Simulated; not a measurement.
# The substitutional impurity Br_F in YF3 (Pnma) at charge +1

Wanted: the geometry of Br_F at charge +1 in YF3 (Pnma), and the states that it brings. We take a cell of 64 host atoms with 1 F taken out and 1 Br put in.

Main program and level: unnamed code; plane-wave PAW DFT, PBEsol and r2SCAN; relaxation and single points of a defect supercell at fixed charge in a uniform background.

**1. The structure**

The cell holds 64 atoms: 16 Y, 47 F and 1 Br. Its edges and angles: a = 9.320 Å, b = 9.320 Å, c = 8.738 Å, α = 90.0°, β = 90.0°, γ = 85.6°. It derives from YF3 (space group Pnma). Nearest the centre at fractional (0.614, 0.449, 0.689): Br58 at 0.00 Å, Y36 at 2.28 Å, Y40 at 2.28 Å, Y37 at 2.30 Å, F47 at 2.50 Å, F42 at 2.56 Å, F22 at 2.57 Å, F28 at 2.58 Å. The cell carries charge +1.

Coordinates:

```xyz
64
Lattice="6.3310 6.8394 0.0000 -6.3310 6.8394 0.0000 0.0000 0.0000 8.7381" Properties=species:S:1:pos:R:3 pbc="T T T"
Y    -2.3368    5.1295    4.1010
Y     3.9943    5.1295    4.1010
Y    -0.8287    1.7098    1.9165
Y    -0.8287    8.5492    1.9165
Y     0.8287    5.1295    2.4525
Y     0.8287   11.9689    2.4525
Y    -3.9943    8.5492    0.2680
Y     2.3368    8.5492    0.2680
F     1.0450    2.9878    1.6515
F     1.0450    9.8272    1.6515
F     2.1205    3.8515    3.8360
F     2.1205   10.6909    3.8360
F    -2.1205    7.2712    0.5330
F     4.2105    7.2712    0.5330
F    -1.0450    6.4075    2.7175
F     5.2860    6.4075    2.7175
F    -3.0192    8.5492    2.5753
F     3.3118    8.5492    2.5753
F    -0.1463    5.1295    0.3908
F    -0.1463   11.9689    0.3908
F     0.1463    1.7098    3.9782
F     0.1463    8.5492    3.9782
F    -3.3118    5.1295    1.7937
F     3.0192    5.1295    1.7937
F    -5.2860    7.2712    1.6515
F     1.0450    7.2712    1.6515
F    -4.2105    6.4075    3.8360
F     2.1205    6.4075    3.8360
F    -2.1205    2.9878    0.5330
F    -2.1205    9.8272    0.5330
F    -1.0450    3.8515    2.7175
F    -1.0450   10.6909    2.7175
Y    -2.3368    5.1295    8.4700
Y     3.9943    5.1295    8.4700
Y    -0.8287    1.7098    6.2855
Y    -0.8287    8.5492    6.2855
Y     0.8287    5.1295    6.8216
Y     0.8287   11.9689    6.8216
Y    -3.9943    8.5492    4.6370
Y     2.3368    8.5492    4.6370
F     1.0450    2.9878    6.0206
F     1.0450    9.8272    6.0206
F     2.1205    3.8515    8.2051
F     2.1205   10.6909    8.2051
F    -2.1205    7.2712    4.9020
F     4.2105    7.2712    4.9020
F    -1.0450    6.4075    7.0865
F     5.2860    6.4075    7.0865
F    -3.0192    8.5492    6.9444
F     3.3118    8.5492    6.9444
F    -0.1463    5.1295    4.7598
F    -0.1463   11.9689    4.7598
F     0.1463    1.7098    8.3472
F     0.1463    8.5492    8.3472
F    -3.3118    5.1295    6.1627
F     3.0192    5.1295    6.1627
F    -5.2860    7.2712    6.0206
Br    1.0450    7.2712    6.0206
F    -4.2105    6.4075    8.2051
F     2.1205    6.4075    8.2051
F    -2.1205    2.9878    4.9020
F    -2.1205    9.8272    4.9020
F    -1.0450    3.8515    7.0865
F    -1.0450   10.6909    7.0865
```

The host's dielectric constants go in as inputs: (2.82, 2.74, 2.68) for the electrons alone, (10.04, 9.91, 15.72) with the ions, from a response run on this crystal (DFPT, PBEsol) at that run's own cell.

The cell's shortest repeat is 8.7 Å.

The run is spin-polarised, with the moment locked to 1 μB.

**2. Geometry, PBEsol**

Each atom starts 0.05 Å or so off its site in a random direction. Forces are taken at one point at (¼, ¼, ¼). The cell holds 1 electron fewer than the neutral one, with a uniform background that keeps it neutral on the whole. The electron count is odd, so at least one spin is unpaired; this run locks the moment at 1 μB.

File qp1_M1.relax/input.yaml:

```yaml
crystal:
  lattice:
    - [6.33103595, 6.83936158, 0.0]
    - [-6.33103595, 6.83936158, 0.0]
    - [0.0, 0.0, 4.36903083]
  atoms:
    - { symbol: "Y", position: [0.19045052, 0.55954948, 0.93865484] }
    - { symbol: "Y", position: [0.69045052, 0.05954948, 0.93865484] }
    - { symbol: "Y", position: [0.05954948, 0.19045052, 0.43865484] }
    - { symbol: "Y", position: [0.55954948, 0.69045052, 0.43865484] }
    - { symbol: "Y", position: [0.44045052, 0.30954948, 0.56134516] }
    - { symbol: "Y", position: [0.94045052, 0.80954948, 0.56134516] }
    - { symbol: "Y", position: [0.30954948, 0.94045052, 0.06134516] }
    - { symbol: "Y", position: [0.80954948, 0.44045052, 0.06134516] }
    - { symbol: F, position: [0.30095837, 0.13589913, 0.3780092] }
    - { symbol: F, position: [0.80095837, 0.63589913, 0.3780092] }
    - { symbol: F, position: [0.44904163, 0.11410087, 0.8780092] }
    - { symbol: F, position: [0.94904163, 0.61410087, 0.8780092] }
    - { symbol: F, position: [0.36410087, 0.69904163, 0.1219908] }
    - { symbol: F, position: [0.86410087, 0.19904163, 0.1219908] }
    - { symbol: F, position: [0.38589913, 0.55095837, 0.6219908] }
    - { symbol: F, position: [0.88589913, 0.05095837, 0.6219908] }
    - { symbol: F, position: [0.38655222, 0.86344778, 0.58945129] }
    - { symbol: F, position: [0.88655222, 0.36344778, 0.58945129] }
    - { symbol: F, position: [0.36344778, 0.38655222, 0.08945129] }
    - { symbol: F, position: [0.86344778, 0.88655222, 0.08945129] }
    - { symbol: F, position: [0.13655222, 0.11344778, 0.91054871] }
    - { symbol: F, position: [0.63655222, 0.61344778, 0.91054871] }
    - { symbol: F, position: [0.11344778, 0.63655222, 0.41054871] }
    - { symbol: F, position: [0.61344778, 0.13655222, 0.41054871] }
    - { symbol: F, position: [0.11410087, 0.94904163, 0.3780092] }
    - { symbol: F, position: [0.61410087, 0.44904163, 0.3780092] }
    - { symbol: F, position: [0.13589913, 0.80095837, 0.8780092] }
    - { symbol: F, position: [0.63589913, 0.30095837, 0.8780092] }
    - { symbol: F, position: [0.05095837, 0.38589913, 0.1219908] }
    - { symbol: F, position: [0.55095837, 0.88589913, 0.1219908] }
    - { symbol: F, position: [0.19904163, 0.36410087, 0.6219908] }
    - { symbol: F, position: [0.69904163, 0.86410087, 0.6219908] }
  supercell: [1, 1, 2]
  defects: [{ substitution: { at: 57, symbol: Br } }]
total_charge: 1
basis:
  ecutwfc: 420
  xc_grid: 2
hamiltonian:
  xc: pbesol
kpoints:
  mp_grid: { grid: [1, 1, 1], shift: [0.25, 0.25, 0.25] }
magnetization:
  spin_polarized: true
  initial_magnetization: 1
  spin_locking: { lock_magnetization: hard }
scf:
  occupations: { method: fixed }
  max_iter: 80
output:
  forces: true
  charged_corrections: { epsilon: [2.82, 2.74, 2.68], static_epsilon: [10.04, 9.91, 15.72] }
relax:
  f_tol: 0.02
  max_steps: 80
  random_displacement: { amplitude: 0.05, seed: 3917 }
checkpoint:
  write: "../qp1_M1.relax.run"
  compress: false
  write_wavefunctions: true
  write_every: 100000
```

Launch:

```sh
dft run input.yaml --threads 4 --pin off --max-ram 7536MiB --backend cpu --events-out ev --progress --plain --runs-dir out
```

Numbers of over 12 decimals in the logs are rounded to 6 here.

Log:

```text
[... repeated set-up lines and file paths are left out, and long positions are rounded to six places ...]
Engine: dft, aarch64-unknown-linux-gnu
Pseudopotentials: kind: paw
Pseudopotential: Y, paw, valence charge 11, recommended cutoff 420 eV (normal), Y.paw
Pseudopotential: F, paw, valence charge 7, recommended cutoff 420 eV (normal), F.paw
Pseudopotential: Br, paw, valence charge 7, recommended cutoff 420 eV (normal), Br.paw
Functional definition: PBEsol
  exchange = pbesol_x
  correlation = pbesol_c
Crystal: 64 atoms, lattice volume = 756.720 Å³
Basis set: ecut = 420 eV, 14795 PW (Γ), exchange–correlation on 128×128×120 points (8 copies of the dense FFT grid, shifted against one another)
Bands: 320, of which v1, the nominal top of the filled ones, is band 256 counted from 1 (255 counted from 0)
Symmetry: 1 space group operations
k-points: 1
Non-local potential: Y, projectors of the file, l = 0: 3, l = 1: 2, l = 2: 2, l = 3: 1
Non-local potential: F, projectors of the file, l = 0: 2, l = 1: 2, l = 2: 1
Non-local potential: Br, projectors of the file, l = 0: 2, l = 1: 2, l = 2: 2
PAW form: soft (Blöchl's): semilocal exchange-correlation on the pseudo side does not see the compensation charge
PAW frozen core: Y, regenerated for the run's functional, and the local potential with it (the file was generated under x = pbe(κ = 0.804, μ = 0.219515), c = pbe(β = 0.066725))
PAW frozen core: F, regenerated for the run's functional, and the local potential with it (the file was generated under x = pbe(κ = 0.804, μ = 0.219515), c = pbe(β = 0.066725))
PAW frozen core: Br, regenerated for the run's functional, and the local potential with it (the file was generated under x = pbe(κ = 0.804, μ = 0.219515), c = pbe(β = 0.066725))
PAW one-centre angular grid: Y, 590 points (default); XC on 64 Gauss nodes
PAW one-centre angular grid: F, 110 points (default); XC on 64 Gauss nodes
PAW one-centre angular grid: Br, 110 points (default); XC on 64 Gauss nodes
Initial density: superposition of atomic densities (chi_scale 0.1, normalization cell, long waves kept (reshape's long-wave potential 0.28 eV rms))
Starting moments: Σ|m| = 1 μB on 64 of 64 sites
Initial wavefunctions: pseudopotential atomic-orbital guess
Functional: x = pbesol(κ = 0.804, μ = 0.123457), c = pbesol(β = 0.046)
SCF iter   1: F=—  HF=-101235.880454 eV  |F-HF|=—  |Δ(HF+E_count)|=         —  Δρ=5.57e-2 (↑5.23e-2 ↓5.57e-2)  dr2=8.85e1  dr2_m=4.23e-1  M=1.000 μB ∫|m|=1.077 μB  β_m=0.30  ethr=3.10e-3  ⟨swp⟩=5.0  Hψ=1948  notcnv=0  defer=122
preconditioner: auto → Resta (q_TF=auto, 2.555 Å⁻¹)  ε∞=4.4  [insulator: Δε(μ)=0.065 eV  Ē_g=16.056 eV  n_scr=218 (ndim 8)  ℏωp=29.5 eV  f_vac=0.000  ε∞_Penn≈4.4]
spin=Collinear: Resta preconditioning applied to the charge; magnetization (m = ρ↑ − ρ↓) channel mixes plain (no charge-response kernel on spin).
SCF iter   2: F=—  HF=-101217.610156 eV  |F-HF|=—  |Δ(HF+E_count)|=    1.83e1  Δρ=2.57e-2 (↑2.23e-2 ↓2.57e-2)  dr2=2.29e1  dr2_m=2.23e-1  M=1.000 μB ∫|m|=1.096 μB  β_m=0.40  ethr=3.10e-3  ⟨swp⟩=3.0  Hψ=1038  notcnv=0  defer=123
SCF iter   3: F=—  HF=-101212.223677 eV  |F-HF|=—  |Δ(HF+E_count)|=    5.39e0  Δρ=2.59e-2 (↑1.14e-2 ↓2.59e-2)  dr2=1.20e1  dr2_m=7.30e-1  M=1.000 μB ∫|m|=1.131 μB  β_m=0.40  ethr=3.10e-3  ⟨swp⟩=3.0  Hψ=1056  notcnv=0  defer=122
SCF iter   4: F=—  HF=-101210.961236 eV  |F-HF|=—  |Δ(HF+E_count)|=    1.26e0  Δρ=1.33e-2 (↑6.71e-3 ↓1.33e-2)  dr2=3.38e0  dr2_m=1.89e-1  M=1.000 μB ∫|m|=1.125 μB  β_m=0.45  ethr=2.36e-3  ⟨swp⟩=2.0  Hψ=793  notcnv=0  defer=123
SCF iter   5: F=—  HF=-101210.376145 eV  |F-HF|=—  |Δ(HF+E_count)|=   5.85e-1  Δρ=9.00e-3 (↑4.21e-3 ↓9.00e-3)  dr2=1.12e0  dr2_m=9.52e-2  M=1.000 μB ∫|m|=1.114 μB  β_m=0.46  ethr=6.61e-4  ⟨swp⟩=3.0  Hψ=1081  notcnv=0  defer=125
SCF iter   6: F=—  HF=-101210.278940 eV  |F-HF|=—  |Δ(HF+E_count)|=   9.72e-2  Δρ=6.10e-3 (↑1.95e-3 ↓6.10e-3)  dr2=4.83e-1  dr2_m=6.07e-2  M=1.000 μB ∫|m|=1.112 μB  β_m=0.58  ethr=2.18e-4  ⟨swp⟩=2.0  Hψ=749  notcnv=0  defer=125
SCF iter   7: F=—  HF=-101210.237119 eV  |F-HF|=—  |Δ(HF+E_count)|=   4.18e-2  Δρ=3.32e-3 (↑8.34e-4 ↓3.32e-3)  dr2=1.09e-1  dr2_m=1.75e-2  M=1.000 μB ∫|m|=1.099 μB  β_m=0.58  ethr=9.46e-5  ⟨swp⟩=3.5  Hψ=865  notcnv=0  defer=125
SCF iter   8: F=—  HF=-101210.230942 eV  |F-HF|=—  |Δ(HF+E_count)|=   6.18e-3  Δρ=2.42e-3 (↑6.95e-4 ↓2.42e-3)  dr2=9.71e-2  dr2_m=9.95e-3  M=1.000 μB ∫|m|=1.102 μB  β_m=0.55  ethr=2.14e-5  ⟨swp⟩=2.0  Hψ=1077  notcnv=0  defer=125
SCF iter   9: F=—  HF=-101210.232715 eV  |F-HF|=—  |Δ(HF+E_count)|=   1.77e-3  Δρ=1.56e-2 (↑2.67e-4 ↓1.56e-2)  dr2=3.15e0  dr2_m=4.23e-1  M=1.000 μB ∫|m|=1.156 μB  β_m=0.75  ethr=1.90e-5  ⟨swp⟩=3.0  Hψ=530  notcnv=0  defer=125  recentre
SCF iter  10: F=—  HF=-101210.224249 eV  |F-HF|=—  |Δ(HF+E_count)|=   8.47e-3  Δρ=1.43e-3 (↑4.06e-4 ↓1.43e-3)  dr2=2.80e-2  dr2_m=2.79e-3  M=1.000 μB ∫|m|=1.096 μB  β_m=0.65  ethr=1.90e-5  ⟨swp⟩=2.0  Hψ=522  notcnv=0  defer=125
SCF iter  11: F=—  HF=-101210.223371 eV  |F-HF|=—  |Δ(HF+E_count)|=   8.77e-4  Δρ=1.35e-3 (↑2.23e-4 ↓1.35e-3)  dr2=1.52e-2  dr2_m=2.99e-3  M=1.000 μB ∫|m|=1.094 μB  β_m=0.58  ethr=5.49e-6  ⟨swp⟩=2.0  Hψ=801  notcnv=0  defer=125
SCF iter  12: F=—  HF=-101210.223295 eV  |F-HF|=—  |Δ(HF+E_count)|=   7.61e-5  Δρ=1.52e-3 (↑1.03e-4 ↓1.52e-3)  dr2=3.51e-2  dr2_m=3.96e-3  M=1.000 μB ∫|m|=1.097 μB  β_m=0.49  ethr=2.98e-6  ⟨swp⟩=2.0  Hψ=717  notcnv=0  defer=122
SCF iter  13: F=—  HF=-101210.222866 eV  |F-HF|=—  |Δ(HF+E_count)|=   4.29e-4  Δρ=1.20e-3 (↑5.65e-5 ↓1.20e-3)  dr2=1.33e-2  dr2_m=2.51e-3  M=1.000 μB ∫|m|=1.095 μB  β_m=0.48  ethr=2.98e-6  ⟨swp⟩=2.0  Hψ=522  notcnv=0  defer=121
SCF iter  14: F=—  HF=-101210.222255 eV  |F-HF|=—  |Δ(HF+E_count)|=   6.11e-4  Δρ=8.41e-4 (↑2.88e-5 ↓8.41e-4)  dr2=1.03e-2  dr2_m=1.23e-3  M=1.000 μB ∫|m|=1.094 μB  β_m=0.41  ethr=2.61e-6  ⟨swp⟩=1.5  Hψ=522  notcnv=0  defer=120
SCF iter  15: F=—  HF=-101210.222165 eV  |F-HF|=—  |Δ(HF+E_count)|=   9.02e-5  Δρ=6.92e-4 (↑2.54e-5 ↓6.92e-4)  dr2=6.46e-3  dr2_m=8.27e-4  M=1.000 μB ∫|m|=1.094 μB  β_m=0.44  ethr=2.02e-6  ⟨swp⟩=1.0  Hψ=520  notcnv=0  defer=120
SCF iter  16: F=—  HF=-101210.223352 eV  |F-HF|=—  |Δ(HF+E_count)|=   1.19e-3  Δρ=1.85e-4 (↑2.19e-5 ↓1.85e-4)  dr2=2.99e-4  dr2_m=6.28e-5  M=1.000 μB ∫|m|=1.093 μB  β_m=0.61  ethr=1.27e-6  ⟨swp⟩=1.0  Hψ=640  notcnv=0  defer=120
SCF iter  17: F=—  HF=-101210.223442 eV  |F-HF|=—  |Δ(HF+E_count)|=   9.06e-5  Δρ=6.92e-4 (↑2.22e-5 ↓6.92e-4)  dr2=6.38e-3  dr2_m=8.16e-4  M=1.000 μB ∫|m|=1.094 μB  β_m=0.61  ethr=5.85e-8  ⟨swp⟩=2.0  Hψ=816  notcnv=0  defer=120
[...]
relax step   3: F+E_penalty+E_count = -101214.61704364 eV  Δ(F+E_penalty+E_count) = -9.294e-1 eV  max|allowed force component| = 3.363e-1 eV/Å  Δτ_max = 0.1699 Å  (6 SCF iters, dr2 threshold 1.00e-4 eV, accepted)
relax step   4: F+E_penalty+E_count = -101214.74690954 eV  Δ(F+E_penalty+E_count) = -1.299e-1 eV  max|allowed force component| = 1.944e-1 eV/Å  Δτ_max = 0.1147 Å  (7 SCF iters, dr2 threshold 7.07e-6 eV, accepted)
relax step   5: F+E_penalty+E_count = -101214.77454463 eV  Δ(F+E_penalty+E_count) = -2.764e-2 eV  max|allowed force component| = 5.513e-2 eV/Å  Δτ_max = 0.0667 Å  (8 SCF iters, dr2 threshold 2.36e-6 eV, accepted)
relax step   6: F+E_penalty+E_count = -101214.77787115 eV  Δ(F+E_penalty+E_count) = -3.327e-3 eV  max|allowed force component| = 2.643e-2 eV/Å  Δτ_max = 0.0266 Å  (9 SCF iters, accepted)
SCF iter   1: F=—  HF=-101214.777309 eV  |F-HF|=—  |Δ(HF+E_count)|=         —  Δρ=3.54e-4 (↑2.52e-4 ↓3.54e-4)  dr2=1.54e-3  dr2_m=1.58e-4  M=1.000 μB ∫|m|=1.094 μB  β_m=0.30  ethr=2.63e-6  ⟨swp⟩=6.0  Hψ=1261  notcnv=0  defer=125
SCF iter   2: F=—  HF=-101214.777107 eV  |F-HF|=—  |Δ(HF+E_count)|=   2.02e-4  Δρ=2.34e-4 (↑1.74e-4 ↓2.34e-4)  dr2=6.49e-4  dr2_m=7.77e-5  M=1.000 μB ∫|m|=1.094 μB  β_m=0.57  ethr=3.01e-7  ⟨swp⟩=1.5  Hψ=687  notcnv=0  defer=125
SCF iter   3: F=—  HF=-101214.777026 eV  |F-HF|=—  |Δ(HF+E_count)|=   8.10e-5  Δρ=6.60e-5 (↑4.11e-5 ↓6.60e-5)  dr2=5.39e-5  dr2_m=4.94e-6  M=1.000 μB ∫|m|=1.094 μB  β_m=0.53  ethr=1.27e-7  ⟨swp⟩=2.5  Hψ=937  notcnv=0  defer=121
SCF iter   4: F=—  HF=-101214.778351 eV  |F-HF|=—  |Δ(HF+E_count)|=   1.32e-3  Δρ=1.80e-5 (↑1.62e-5 ↓1.80e-5)  dr2=4.66e-6  dr2_m=4.61e-7  M=1.000 μB ∫|m|=1.094 μB  β_m=0.70  ethr=1.05e-8  ⟨swp⟩=2.5  Hψ=1093  notcnv=0  defer=117
SCF iter   5: F=—  HF=-101214.778352 eV  |F-HF|=—  |Δ(HF+E_count)|=   1.02e-6  Δρ=8.22e-6 (↑6.30e-6 ↓8.22e-6)  dr2=9.78e-7  dr2_m=2.74e-8  M=1.000 μB ∫|m|=1.094 μB  β_m=0.62  ethr=9.12e-10  ⟨swp⟩=3.0  Hψ=1036  notcnv=0  defer=117
iter 6 did not close the SCF: its close was put off for a magnetic moment that had not settled (scf_convergence_deferred on its scf_iter line)
SCF iter   6: F=-101214.778352 eV  HF=-101214.778352 eV  |F-HF|=1.71e-8  |Δ(HF+E_count)|=   1.21e-7  Δρ=2.34e-6 (↑2.01e-6 ↓2.34e-6)  dr2=8.32e-8  dr2_m=5.67e-9  M=1.000 μB ∫|m|=1.094 μB  β_m=0.75  ethr=1.96e-11  ⟨swp⟩=3.0  Hψ=2445  notcnv=0
SCF iter   7: F=-101214.778352 eV  HF=-101214.778352 eV  |F-HF|=2.56e-9  |Δ(HF+E_count)|=   3.65e-8  Δρ=1.02e-6 (↑7.26e-7 ↓1.02e-6)  dr2=1.48e-8  dr2_m=5.84e-10  M=1.000 μB ∫|m|=1.094 μB  ethr=1.63e-11  ⟨swp⟩=2.0  Hψ=1886  notcnv=0
SCF 7 converged in 7 iterations: F = -101214.778352 eV  dr2 = 1.48e-8
relax step   7: F+E_penalty+E_count = -101214.77835192 eV  Δ(F+E_penalty+E_count) = -4.808e-4 eV  max|allowed force component| = 6.983e-3 eV/Å  Δτ_max = 0.0123 Å  (7 SCF iters, accepted)
NSCF: frozen V_eff on 1 k-points
the band table was solved once a step of the walk had ended and its energy, with any forces and stress, was formed, with the checks that follow a solve (2728 applications of the Hamiltonian). They found nothing against the state; [...]
SCF converged after 7 iterations
Stability checked in part: among states of this total moment the steps that led to this state did not find it unstable. No probe was made; neither looks for a lower state of another moment (fixed_total_moment; see scf.lower_state_search)
Magnetization: 1.0000 μB (256.0000 up, 255.0000 down)
Absolute magnetization: 1.0829 μB (∫|ρ↑−ρ↓|, with the PAW one-centre terms)
Spin contamination: 0.0014 ħ² per cell (⟨S²⟩ above its minimum at these occupations)
Per-site moments (μB) at R_I (Å): [(0.000165684, 0.923091), (-7.662251886291167e-5, 0.934227), (1.0962063021966144e-5, 0.925741), [... 61 left out ...]
Free energy (F): -101214.778352 eV
Harris-Foulkes:  -101214.778352 eV  (|F-HF|=2.56e-9)
Internal energy: -101214.778352 eV  (E = F + TS)
E sigma→0 (E₀):  -101214.778352 eV
Fermi energy:    6.738268 (↑ 6.738268, ↓ 6.733823) eV
--- Per-component energies (eV) ---
  E_band       = -2414.893567
  E_kinetic    = 14731.719609
  E_local      = -32304.776637  (includes V_loc(G=0)·N_el)
  E_nonlocal   = 4353.703441
  E_hartree    = 11431.642414
  E_xc         = -6731.844551
  E_vxc        = -8077.914362  (∫ρ·V_xc dr)
  E_paw        = -55681.927015  (= ΣΔE_a)
  E_vpaw       = -3981.007632  (= ΣTr[D̂ρ^β])
  E_aug_tail   = 0.096147  (compensation charges beyond the density's cutoff)
  E_ewald      = -37017.859199
  E_core_change = 4.467439  (= ΣΔE_core)
  E_smearing   = -0.000000  (= −TS)
  E_closure    = 0.000000  (closes the sum)
  E_deformation_potential = 17.188623  (in the stress; not in F)
  Σ components = -101214.778352   (vs F -101214.778352, Δ=0.00e0)
--- Forces (eV/Å), atoms counted from 1 ---
  atom   1  Y      0.00414274    -0.00069480     0.00087281
  atom   2  Y      0.00090065    -0.00526685     0.00347129
  [... 19 atoms left out ...]
  atom  22  F     -0.00098632     0.00121896    -0.00152391
  [... 5 atoms left out ...]
  atom  28  F      0.00064331     0.00298005     0.00073542
  [... 7 atoms left out ...]
  atom  36  Y      0.00049863     0.00601322    -0.00160228
  atom  37  Y      0.00347275    -0.00468147    -0.00642994
  [... 2 atoms left out ...]
  atom  40  Y     -0.00555421     0.00170133    -0.00190647
  [... 1 atom left out ...]
  atom  42  F      0.00007357    -0.00033481     0.00028162
  [... 4 atoms left out ...]
  atom  47  F      0.00554679     0.00511461    -0.00466914
  [... 3 atoms left out ...]
  atom  51  F     -0.00630996    -0.00293952    -0.00015746
  [... 6 atoms left out ...]
  atom  58  Br    -0.00630307    -0.00289975    -0.00040572
  [... 1 atom left out ...]
  atom  60  F      0.00248767    -0.00296636     0.00698224
  [... 4 atoms left out ...]
  max |Σ_I F_I| component: 3.59e-5 eV/Å
--- Charged-cell corrections in eV (Makov–Payne, q = +1.000 e, ε = [10.040, 9.910, 15.720]) ---
  F (periodic)     = -101214.778352  (uncorrected; the corrections below are reported, never added to it)
  E_corr1          = +0.187644  (monopole, q²α_M/2ε̄L, of the cell on which ε is isotropic)
  F Makov-Payne    = -101214.590708  (F + E_corr1; no measured alignment; for a localised charge, not one spread in a band: unchecked)
  no potential alignment in this run, which stands beside a crystal: run the host's input off dft write-host-input, and read the two finished runs by dft place-levels (neither reads a slab, a wire or a sheet, whose cell leaves a vacuum)
--- Band table (eV) ---
  k-point 0 ↑: bands = ["-32.8012", "-32.7736", "-32.6931", "-32.6578", [... 312 left out ...] "15.8897", "15.9164", "15.9378", "15.9620"]
  k-point 0 ↓: bands = ["-32.8017", "-32.7748", "-32.6932", "-32.6598", [... 312 left out ...] "15.8952", "15.9198", "15.9442", "15.9646"]
--- Relaxed structure (7 steps of the walk, 7 accepted, 0 SCFs on fresh bases) ---
  F+E_penalty+E_count = -101214.77835192 eV   max|allowed force component| = 6.983e-3 eV/Å
  atoms:
    - { symbol: Y, position: [0.201293, 0.561725, 0.473042] }
    - { symbol: Y, position: [0.690685, 0.060678, 0.471365] }
    [... 19 atoms left out ...]
    - { symbol: F, position: [0.635869, 0.611583, 0.454464] }
    [... 5 atoms left out ...]
    - { symbol: F, position: [0.640101, 0.305190, 0.425337] }
    [... 7 atoms left out ...]
    - { symbol: Y, position: [0.556795, 0.705838, 0.728522] }
    - { symbol: Y, position: [0.405219, 0.291312, 0.807423] }
    [... 2 atoms left out ...]
    - { symbol: Y, position: [0.830592, 0.455757, 0.490975] }
    [... 1 atom left out ...]
    - { symbol: F, position: [0.802697, 0.639616, 0.678408] }
    [... 4 atoms left out ...]
    - { symbol: F, position: [0.381141, 0.545708, 0.815619] }
    [... 3 atoms left out ...]
    - { symbol: F, position: [0.365815, 0.383977, 0.554972] }
    [... 6 atoms left out ...]
    - { symbol: Br, position: [0.628508, 0.410348, 0.692171] }
    [... 1 atom left out ...]
    - { symbol: F, position: [0.627710, 0.300049, 0.947461] }
    [... 4 atoms left out ...]
```

The job ended after 3.3 min (4 threads of Arm Neoverse V2, shared host; peak memory 2.8 GiB).

(Part 1 of 2 ends here.)

[Logs are printed without paths, hosts, clocks, repeated set-up lines and the standing remarks that a program may print on its own settings, such as how far it seeks lower states.]

[Hosts, paths, dates, database ids (printed as entryN), source tags and the programs' standing remarks are cut or masked in the printed files.]

[A defect's name tells the site on which it was built; relaxed atoms can leave that site.]

[For some hosts the program warned that the k-mesh of the response run may be too coarse for force constants and the static dielectric constant; such warnings are not shown here.]
